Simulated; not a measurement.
# Heat capacity at 150 K and zero-point energy of zincblende CuS from three phonon edge frequencies

## Problem

Copper monosulfide is usually measured as covellite, a layered hexagonal crystal. This problem concerns another polymorph, the cubic zincblende arrangement (space group F-43m), with one copper and one sulfur atom in the primitive cell. Anyone comparing the stability of polymorphs needs their vibrational energies, and a published phonon plot often shows the edges of the branches but not the density of states needed for a full sum. How far do the edges alone lead?

The computed spectrum has a gap between its three acoustic and three optical branches. The frequencies below come from a density-functional calculation in the local density approximation (LDA), whose starting structure was taken from the Materials Project. The estimate uses only the three edges; the transverse limit and the mean frequency serve to judge it afterwards.

| quantity | symbol | value | unit | origin |
| --- | --- | --- | --- | --- |
| top of the acoustic branches | $\tilde\nu_a$ | 202.6 | cm⁻¹ | computed [1] |
| bottom of the optical branches | $\tilde\nu_1$ | 302.2 | cm⁻¹ | computed [1] |
| top of the optical branches | $\tilde\nu_2$ | 345.8 | cm⁻¹ | computed [1] |
| temperature | $T$ | 150 | K | chosen condition |
| highest second-lowest frequency over the computed wavevectors (about the top of the transverse acoustic branches) | $\tilde\nu_{TA}$ | 108.2 | cm⁻¹ | computed [1] |
| arithmetic mean frequency of the whole spectrum | $\langle\tilde\nu\rangle$ | 217.8 | cm⁻¹ | computed [1] |

[1] Computed: unnamed code, DFT LDA, scalar-relativistic, plane waves, PAW.

Constants: $hc/k_B$ = 1.4388 K per cm⁻¹; $R$ = 8.3145 J/(mol K); 0.12398 meV per cm⁻¹.

1. Treat the acoustic branches as a Debye spectrum ending at $\tilde\nu_a$. What do they contribute to the heat capacity at 150 K, per mole of atoms?
2. Replace the optical branches by one Einstein frequency between their edges. What is the total heat capacity?
3. What zero-point energy per atom does the same spectrum give?
4. Compare both quantities with the sum over the full harmonic spectrum. Which half of the model accounts for the differences?

## Solution

### Acoustic branches: a Debye spectrum

With two atoms in the cell, a mole of atoms has half a mole of cells. The three acoustic branches therefore hold half of all modes, with a classical heat capacity of $3R/2$, and the optical branches hold the other half.

A harmonic mode with reduced frequency $t=hc\tilde\nu/k_BT$ contributes $k_B t^2e^t/(e^t-1)^2$. The Debye approximation gives the acoustic modes a density proportional to $\tilde\nu^2$, here up to one common cut-off. Averaging over this density gives

$$C_a=\frac{3R}{2}\,\frac{3I}{x_a^3},\qquad I=\int_0^{x_a}\frac{t^4e^t}{(e^t-1)^2}\,dt,\qquad x_a=\frac{hc\,\tilde\nu_a}{k_BT}.$$

The reduced cut-off is

$$x_a=\frac{1.4388\times202.6}{150}=1.943.$$

The integral follows from Simpson's rule with eight equal intervals: one third of the step times the weighted sum of the integrand.

Integrand t⁴eᵗ/(eᵗ − 1)² at 9 even points from 0 to the upper limit (arithmetic):

| t | integrand | Simpson weight |
| --- | --- | --- |
| 0 | 0 | 1 |
| 0.2429 | 0.05870 | 4 |
| 0.4858 | 0.2314 | 2 |
| 0.7286 | 0.5080 | 4 |
| 0.9715 | 0.8730 | 2 |
| 1.214 | 1.306 | 4 |
| 1.457 | 1.785 | 2 |
| 1.700 | 2.284 | 4 |
| 1.943 | 2.782 | 1 |

This gives $I=2.039$, and

$$C_a=1.5\times8.3145\times\frac{3\times2.039}{1.943^3}=10.40\ \mathrm{J/(mol\,K)}.$$

As a check, the integrand for small $t$ is $t^2(1-t^2/12)$, so that $3I/x_a^3\approx1-x_a^2/20$. This is about 0.81 here, close to the 0.83 found numerically.

### Optical branches: an Einstein oscillator

A rule from ionic crystals puts the two transverse optical branches at the lower edge and the longitudinal one at the upper edge:

$$\tilde\nu_E=\frac{2\tilde\nu_1+\tilde\nu_2}{3}=\frac{2\times302.2+345.8}{3}=316.7\ \mathrm{cm^{-1}}.$$

The rule has weak support in this crystal. The calculation finds no electronic gap, as expected for a non-magnetic cell with an odd number of electrons.

The runs behind the computed values (settings):

| task | program | k mesh | q mesh or supercell | cutoff | occupations | volume an atom (Å³) | gap on the mesh (eV) |
| --- | --- | --- | --- | --- | --- | --- | --- |
| phonons by linear response | unnamed code | 12×12×12 | 3×3×3 | 420 eV | methfessel-paxton 0.15 eV | 16.270 | none |

In a metal the carriers screen the long-range electric field that lifts the longitudinal mode in an ionic insulator, and at the zone centre of this cubic crystal the three optical modes coincide. The weights 2:1 are thus only a way of choosing a point between the edges.

With this choice,

$$x_E=\frac{1.4388\times316.7}{150}=3.038,$$

$$C_o=\frac{3R}{2}\,\frac{x_E^2e^{x_E}}{(e^{x_E}-1)^2}
=1.5\times8.3145\times\frac{3.038^2\,e^{3.038}}{(e^{3.038}-1)^2}=6.087\ \mathrm{J/(mol\,K)}.$$

The total is

$$C_V=C_a+C_o=10.40+6.087=16.49\ \mathrm{J/(mol\,K)}.$$

### Zero-point energy

Each mode holds half a quantum. The mean frequency of a Debye spectrum is three quarters of its cut-off, which gives the factor $3/8$ for the acoustic part. Each atom accounts for $3/2$ acoustic and $3/2$ optical modes:

$$Z=\frac32\,hc\left(\frac38\tilde\nu_a+\frac12\tilde\nu_E\right)
=1.5\times0.12398\times\left(\frac38\times202.6+\frac{316.7}{2}\right)=43.58\ \mathrm{meV}.$$

| step | symbol | value | unit |
| --- | --- | --- | --- |
| reduced acoustic cut-off | $x_a$ | 1.943 | – |
| integral of t⁴eᵗ/(eᵗ − 1)² from 0 to the upper limit | $I$ | 2.039 | – |
| acoustic heat capacity a mole of atoms | $C_a$ | 10.40 | J/(mol K) |
| Einstein frequency | $\tilde\nu_E$ | 316.7 | cm⁻¹ |
| reduced Einstein frequency | $x_E$ | 3.038 | – |
| optical heat capacity | $C_o$ | 6.087 | J/(mol K) |
| heat capacity | $C_V$ | 16.49 | J/(mol K) |
| zero-point energy an atom | $Z$ | 43.58 | meV |

### Which half of the model is at fault

The reference is the sum over the full harmonic spectrum from the same LDA calculation, not a measurement.

| quantity | estimate | reference | unit | estimate less reference |
| --- | --- | --- | --- | --- |
| heat capacity at 150 K, against the sum over the full harmonic spectrum | 16.49 | 17.12 (a) | J/(mol K) | −0.63 (−3.7 %) |
| zero-point energy an atom, against the sum over the full harmonic spectrum | 43.58 | 40.51 (a) | meV | +3.1 (+7.6 %) |

(a) Full calculation, as in [1].

The heat capacity is too low and the zero-point energy too high, as expected if the model places vibrational weight at too high a frequency.

The zero-point energy depends only on the mean frequency. The model's mean is 234.3 cm⁻¹, against 217.8 cm⁻¹ for the full spectrum, an excess of 16.5 cm⁻¹. The optical half cannot supply all of this. Its true mean cannot lie below the lower edge, so $\tilde\nu_E$ is at most 14.5 cm⁻¹ too high; since the optical modes are half of the total, that explains at most about 7 cm⁻¹. The edges and the true overall mean thus show that more than half of the excess comes from the acoustic side. The full spectrum goes further: its optical mean lies about 6 cm⁻¹ above $\tilde\nu_E$, so the optical half supplies none of the excess and even hides a little of the acoustic error.

The cause there is the single cut-off. The top at 202.6 cm⁻¹ belongs to the longitudinal branch, while the two lower branches end near 108.2 cm⁻¹. Giving these two, a third of all modes, their own Debye cut-off would lower the overall mean by $\frac13\times\frac34$ of the 94.4 cm⁻¹ difference, or about 24 cm⁻¹. This is more than enough. The full spectrum shows two reasons for the overshoot: the longitudinal modes gather closer to the top of their branch than a Debye density assumes, and the optical mean lies above $\tilde\nu_E$.

The heat capacity fits the same explanation. For the lower cut-off the reduced frequency is about 1.0, and the expansion above gives 0.95 of the classical value instead of 0.83. For two thirds of the acoustic modes this adds about 1 J/(mol K), again somewhat more than the missing 0.63 J/(mol K).

The single cut-off does more harm on cooling. For large $x_a$ the integral tends to a constant and $C_a$ varies as $\tilde\nu_a^{-3}$, so a cut-off that is too high suppresses the heat capacity strongly.

Errors of the LDA frequencies affect both sides of the comparison and remain untested by it. If all frequencies were wrong by 5 %, for example, $Z$ would shift by 5 % in the same direction. Both sides also leave out thermal expansion, anharmonicity and the heat capacity of the conduction electrons.

For this crystal the three edges therefore give a serviceable harmonic heat capacity at 150 K. The zero-point energy is good enough for a first estimate, but its error of 3.1 meV per atom is too large for ranking polymorphs that differ by only a few meV.

Measured cost of this study's runs, whether or not they are used above (LDA, CuS, 2 atoms, k-mesh 12×12×12, cutoff 420 eV), all on 2 threads of Intel Xeon Platinum 8488C (Sapphire Rapids), shared host:

| run | q-mesh | runs | wall time |
| --- | --- | --- | --- |
| cell relaxation | – | 2 | 7.4 to 13 s each |
| DFPT phonons | 3×3×3 | 1 | 1.8 min |
